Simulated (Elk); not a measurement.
# Collinear magnetic orders of Fe2As with Elk, part 2 of 2

Does Fe2As prefer parallel or opposed moments, or none?

Elk 11.2.3 (patched build); PBE; all-electron APW+lo, Dirac cores, scalar-relativistic bands.

So far. Step 2 (Start 1: ferro ++++): After 38 cycles the largest moment stands at 2.33 μB.

The database entry behind the starting cell is an old determination (1935), so it need not match the best structure at ambient conditions.

## 3. Start 2: antiferro +-+-

An opposed order shows whether the pairs that it reverses prefer unlike signs.

elk.in reads:

```
tasks
  0

xctype
  20

rgkmax
  7.0

nempty
  8

swidth
  0.001837

reducebf
  0.5

epsengy
  1e-05

maxscl
  100

lmaxi
  3

spinpol
  .true.

sppath
  './'

avec
  6.85403665402 0.00000000000 0.00000000000
  0.00000000000 6.85403665402 0.00000000000
  0.00000000000 0.00000000000 11.28733414239

atoms
  2
  'Fe.in'
  4
  0.0000000000 0.0000000000 0.0000000000   0.000000 0.000000 -0.140000
  0.5000000000 0.5000000000 0.0000000000   0.000000 0.000000 0.140000
  0.0000000000 0.5000000000 0.3300000000   0.000000 0.000000 -0.140000
  0.5000000000 0.0000000000 0.6700000000   0.000000 0.000000 0.140000
  'As.in'
  2
  0.0000000000 0.5000000000 0.7350000000   0.000000 0.000000 0.000000
  0.5000000000 0.0000000000 0.2650000000   0.000000 0.000000 0.000000

ngridk
  8 8 8
```

Started as:

```sh
> OMP_NUM_THREADS=8 elk
```

Numbers of over 12 decimals in the logs are rounded to 6 here.

The log of the run:

```text
Warning(init1): few empty states an atom for a second variation :    8.000000000
 they are its basis, with spin, DFT+U, afieldc (12 by default), in Hartree-Fock and RDMFT; 30 and more for pressures
Warning(gndstate): too few loops for a start from a stronger field : 100
 a state with a moment may lie lower: a larger maxscl lets the run look
Warning(gndstate): core states of species 2 leak from the muffin-tin :   0.3586446600E-03
Warning(gndstate): a run that a magnetic field began ends without a moment :   0.6359795635E-02
 a state with one may lie lower: start from a stronger field (bfieldc or bfcmt of 10)

--- INFO.OUT ---
┌─────────────────────────┐
│ Elk code version 11.2.3 │
└─────────────────────────┘

All units are atomic (Hartree, Bohr, etc.)

┌─────────────────────────────────────────────────┐
│ Ground-state run starting from atomic densities │
└─────────────────────────────────────────────────┘

Lattice vectors :
   6.854036654       0.000000000       0.000000000
   0.000000000       6.854036654       0.000000000
   0.000000000       0.000000000       11.28733414

Species : 1 (Fe)
 parameters loaded from : Fe.in
 name : iron
 nuclear charge    :   -26.00000000
 electronic charge :    26.00000000
 atomic mass :    101799.2075
 muffin-tin radius :    2.249389717
 number of radial points in muffin-tin :    993
 inner part over the whole radius :   0.9930483366E-02
 number on inner part of muffin-tin    :    699
 approximate nuclear radius :   0.7160107270E-04
 number of mesh points to nuclear radius :    333
 atomic positions (lattice), magnetic fields (Cartesian) :
  1 :   0.25000000 -0.25000000  0.50000000    0.00000000  0.00000000 -0.14000000
  2 :  -0.25000000  0.25000000  0.50000000    0.00000000  0.00000000  0.14000000
  3 :   0.25000000  0.25000000 -0.17000000    0.00000000  0.00000000 -0.14000000
  4 :  -0.25000000 -0.25000000  0.17000000    0.00000000  0.00000000  0.14000000

Species : 2 (As)
 parameters loaded from : As.in
 name : arsenic
 nuclear charge    :   -33.00000000
 electronic charge :    33.00000000
 atomic mass :    136573.7220
 muffin-tin radius :    2.249389717
 number of radial points in muffin-tin :    993
 inner part over the whole radius :   0.9893673554E-02
 number on inner part of muffin-tin    :    701
 approximate nuclear radius :   0.7712558785E-04
 number of mesh points to nuclear radius :    343
 atomic positions (lattice), magnetic fields (Cartesian) :
  1 :   0.25000000  0.25000000  0.23500000    0.00000000  0.00000000  0.00000000
  2 :  -0.25000000 -0.25000000 -0.23500000    0.00000000  0.00000000  0.00000000

Total number of atoms per unit cell :    6
Total muffin-tin volume :    286.0447465
 ratio of muffin-tin to unit cell volume :   0.5394482008

Spin treatment :
 spin-polarised
 global magnetic field (Cartesian) :    0.000000000       0.000000000       0.000000000
 collinear magnetisation in z-direction

Number of Bravais lattice symmetries :   16
Number of crystal symmetries         :    8
Crystal has inversion symmetry
Real symmetric eigensolver will be used

k-point grid :      8     8     8
k-point offset :    0.000000000       0.000000000       0.000000000
k-point set is reduced with full crystal symmetry group
Total number of k-points :      125

Muffin-tin radius times maximum |G+k| :    7.000000000
 using average radius
Maximum |G+k| for APW functions       :    3.111955188
Maximum (1/2)|G+k|²                   :    4.842132547
Maximum |G| for potential and density :    12.00000000
Constant for pseudocharge density :    7
 order of it for each species :   14  14
 order of it for pair densities of each species (exact exchange by exxq0 0: 14) :   10  10
Radial integration step length :    1

G-vector grid sizes :     27    27    45
Number of G-vectors :    15435

Maximum angular momentum used for
 APW functions            :    8
 outer part of muffin-tin :    6
 inner part of muffin-tin :    3

Number of empty states         :     48
Total number of valence states :    192
Total number of core states    :     76

Third-order local-orbitals added for an l without core states : T
Total number of local-orbitals :    132

Exchange-correlation functional :     20     0     0
 Perdew-Burke-Ernzerhof, Phys. Rev. Lett. 77, 3865 (1996)
 gradient requirement :    1
 generalised gradient approximation (GGA)

Smearing type :    3
 Fermi-Dirac
Smearing width :   0.1837000000E-02
Effective electronic temperature (K) :    580.0787206

Mixing type :    3
 Broyden mixing, J. Phys. A: Math. Gen. 17, L317 (1984)

Kohn-Sham potential initialised from atomic data

┌──────────────────────────────┐
│ Self-consistent loop started │
└──────────────────────────────┘

┌─────────────────┐
│ Loop number : 1 │
└─────────────────┘

Energies :
 Fermi                       :     0.227296
 sum of occupied eigenvalues :     -5562.9262675207
 electron kinetic            :      9783.8424281236
 core electron kinetic       :      8859.3832118457
 Coulomb                     :     -19005.835676652
 Coulomb potential           :     -14811.063752194
 nuclear-nuclear             :     -1534.8068048302
 electron-nuclear            :     -20181.361382421
 Hartree                     :      2710.3325105998
 Madelung                    :     -11600.303800554
 xc potential                :     -535.25443371449
 xc effective B-field        :    -0.416184
 external B-field            :      0.000000
 exchange                    :     -383.88866207844
 correlation                 :     -8.133796
 electron entropic           :    -0.15828558883904E-02
 total energy                :     -9614.0172891783
 (external B-field energy excluded from total)

Density of states at Fermi energy :    137.4983289
 (states/Hartree/unit cell)

Estimated indirect band gap :   0.2272242953E-03
 from k-point 40 to k-point 29
Estimated direct band gap   :   0.3470787815E-02
 at k-point 3

Charges :
 core                        :    76.00000000
 valence                     :    94.00000000
 interstitial                :    8.278203252
 muffin-tins (core leakage)
  species : 1 (Fe)
   atom 1                    :    25.72117050     ( -0.2220842905E-06)
   atom 2                    :    25.72117050     ( -0.2220842905E-06)
   atom 3                    :    24.10391382     ( -0.2220839814E-06)
   atom 4                    :    24.10391382     ( -0.2220839814E-06)
  species : 2 (As)
   atom 1                    :    31.03581406     (  0.3771763919E-03)
   atom 2                    :    31.03581406     (  0.3771763919E-03)
 total in muffin-tins        :    161.7217967
 total calculated charge     :    169.9983594
 total charge                :    170.0000000
 error                       :   0.1640641245E-02

Moments :
 interstitial                :  -0.1649995449E-16
 muffin-tins
  species : 1 (Fe)
   atom 1                    :    1.531884503
   atom 2                    :   -1.531884503
   atom 3                    :    2.852553060
   atom 4                    :   -2.852553060
  species : 2 (As)
   atom 1                    :  -0.2598394615E-02
   atom 2                    :   0.2598394615E-02
 total in muffin-tins        :  -0.8877447388E-15
 total moment                :  -0.9042446933E-15

[... earlier loops left out ...]

┌──────────────────┐
│ Loop number : 97 │
└──────────────────┘

Energies :
 Fermi                       :     0.346232
 sum of occupied eigenvalues :     -5544.7280413301
 electron kinetic            :      9783.5150165377
 core electron kinetic       :      8859.3656567544
 Coulomb                     :     -19005.329719664
 Coulomb potential           :     -14819.478944565
 nuclear-nuclear             :     -1534.8068048302
 electron-nuclear            :     -20171.854358698
 Hartree                     :      2701.3314438640
 Madelung                    :     -11595.590247381
 xc potential                :     -508.76411156191
 xc effective B-field        :    -0.16938442733694E-05
 external B-field            :      0.000000
 exchange                    :     -383.38932761572
 correlation                 :     -8.150498
 electron entropic           :    -0.47365621970879E-02
 total energy                :     -9613.3592654856
 (external B-field energy excluded from total)

Density of states at Fermi energy :    449.4734560
 (states/Hartree/unit cell)

Estimated indirect band gap :   0.5730160835E-04
 from k-point 12 to k-point 83
Estimated direct band gap   :   0.6283751435E-03
 at k-point 83

Charges :
 core                        :    76.00000000
 valence                     :    94.00000000
 interstitial                :    8.400951996
 muffin-tins (core leakage)
  species : 1 (Fe)
   atom 1                    :    24.90555837     ( -0.2220838446E-06)
   atom 2                    :    24.90555837     ( -0.2220838446E-06)
   atom 3                    :    24.68439855     ( -0.2220839335E-06)
   atom 4                    :    24.68439855     ( -0.2220839335E-06)
  species : 2 (As)
   atom 1                    :    31.20956708     (  0.3586446600E-03)
   atom 2                    :    31.20956708     (  0.3586446600E-03)
 total in muffin-tins        :    161.5990480
 total calculated charge     :    169.9984385
 total charge                :    170.0000000
 error                       :   0.1561479182E-02

Moments :
 interstitial                :   0.3771287257E-19
 muffin-tins
  species : 1 (Fe)
   atom 1                    :   0.6359795635E-02
   atom 2                    :  -0.6359795635E-02
   atom 3                    :   0.8139064244E-04
   atom 4                    :  -0.8139064244E-04
  species : 2 (As)
   atom 1                    :   0.3352427869E-05
   atom 2                    :  -0.3352427869E-05
 total in muffin-tins        :  -0.2615637741E-17
 total moment                :  -0.2577924869E-17

┌──────────────────────────────┐
│ Self-consistent loop stopped │
└──────────────────────────────┘

Warning : core states of species 2 leak from the muffin-tin :   0.3586446600E-03

Warning : a run that a magnetic field began ends without a moment :   0.6359795635E-02
 a state with one may lie lower: start from a stronger field (bfieldc or bfcmt of 10)

Wrote STATE.OUT
```

It took 39 min on 8 threads of AMD EPYC 7B13 (Zen 3), shared host; peak memory 1.1 GiB.

Spin moment in the muffin-tin sphere by atom:

```csv
atom,spin moment in the muffin-tin sphere (μB)
Fe1,0.0064
Fe2,-0.0064
Fe3,0.0001
Fe4,-0.0001
As5,0.0000
As6,0.0000
```

Read from the output:

| Property | Result |
| --- | --- |
| final state | non-magnetic |

It lies 232 meV a seeded atom over the first start.

## 4. Run 3 (no spin polarisation)

This run holds no moments, which gives a state to set the others against.

elk.in reads:

```
tasks
  0

xctype
  20

rgkmax
  7.0

nempty
  8

swidth
  0.001837

epsengy
  1e-05

maxscl
  100

lmaxi
  3

sppath
  './'

avec
  6.85403665402 0.00000000000 0.00000000000
  0.00000000000 6.85403665402 0.00000000000
  0.00000000000 0.00000000000 11.28733414239

atoms
  2
  'Fe.in'
  4
  0.0000000000 0.0000000000 0.0000000000   0.000000 0.000000 0.000000
  0.5000000000 0.5000000000 0.0000000000   0.000000 0.000000 0.000000
  0.0000000000 0.5000000000 0.3300000000   0.000000 0.000000 0.000000
  0.5000000000 0.0000000000 0.6700000000   0.000000 0.000000 0.000000
  'As.in'
  2
  0.0000000000 0.5000000000 0.7350000000   0.000000 0.000000 0.000000
  0.5000000000 0.0000000000 0.2650000000   0.000000 0.000000 0.000000

ngridk
  8 8 8
```

Started as:

```sh
> OMP_NUM_THREADS=8 elk
```

The log of the run:

```text
Warning(gndstate): core states of species 2 leak from the muffin-tin :   0.3586470077E-03

--- INFO.OUT ---
┌─────────────────────────┐
│ Elk code version 11.2.3 │
└─────────────────────────┘

All units are atomic (Hartree, Bohr, etc.)

┌─────────────────────────────────────────────────┐
│ Ground-state run starting from atomic densities │
└─────────────────────────────────────────────────┘

Lattice vectors :
   6.854036654       0.000000000       0.000000000
   0.000000000       6.854036654       0.000000000
[...]
atom 4                    :    24.68442913     ( -0.2220840400E-06)
  species : 2 (As)
   atom 1                    :    31.20952211     (  0.3586470077E-03)
   atom 2                    :    31.20952211     (  0.3586470077E-03)
 total in muffin-tins        :    161.5991490
 total calculated charge     :    169.9987065
 total charge                :    170.0000000
 error                       :   0.1293471953E-02

┌──────────────────────────────┐
│ Self-consistent loop stopped │
└──────────────────────────────┘

Warning : core states of species 2 leak from the muffin-tin :   0.3586470077E-03

Wrote STATE.OUT

[key lines of the parts left out:]
total energy                :     -9613.3592762460
```

It took 40 s on 8 threads; peak memory 0.41 GiB.

Numbers from this step:

```yaml
density_of_states_at_the_fermi_level: 16.52 states/eV/cell
final_state: non-magnetic (no spin polarisation)
```

It lies 232 meV a seeded atom over the first start.

## 5. Energies of the orders

These are free energies at a smearing of 0.05 eV, so its entropy term is in the differences. They are divided by the number of seeded atoms, so that cells of unlike size compare.

Orders:

```csv
start,final state,typed order kept,energy over the lowest (meV a seeded atom),largest sphere moment (μB),net moment (μB a primitive cell),DOS at the Fermi level (states/eV a primitive cell),mesh matched,CPU time (s)
ferro ++++,ferromagnetic,yes,0,2.33,6.478,6.932,yes,4488
antiferro +-+-,non-magnetic,no,231.6,0.00636,0,16.52,yes,17955
no spin polarisation,non-magnetic,-,231.5,0,0,16.52,yes,300.4
```

## 6. Results

```
lowest state found                 : ferromagnetic (typed ferro ++++)
largest site moment                : 2.33 μB
next state                         : non-magnetic, 232 meV a seeded atom higher
energy gained by spin polarisation : 232 meV a seeded atom
```

What this shows: The lowest state found is ferromagnetic, reached from the start ferro ++++, with moments up to 2.33 μB. 1 start left the typed pattern (a sign turned or a seeded moment died), so such an energy belongs to the state reached, not the one typed. Only 3 starts are shown; other collinear patterns, canted and longer-period orders are not.

[Logs and program files are shortened in this print: banners, set-up blocks, solver, clock and traceback lines can be left out without a mark of their own.]

[Logs are printed without paths, hosts, clocks, repeated set-up lines and the standing remarks that a program may print on its own settings, such as how far it seeks lower states.]

[Hosts, paths, dates, database ids (printed as entryN), source tags and the programs' standing remarks are cut or masked in the printed files.]

[Where a cell is said to come from a database of computed structures, the database is the Materials Project.]
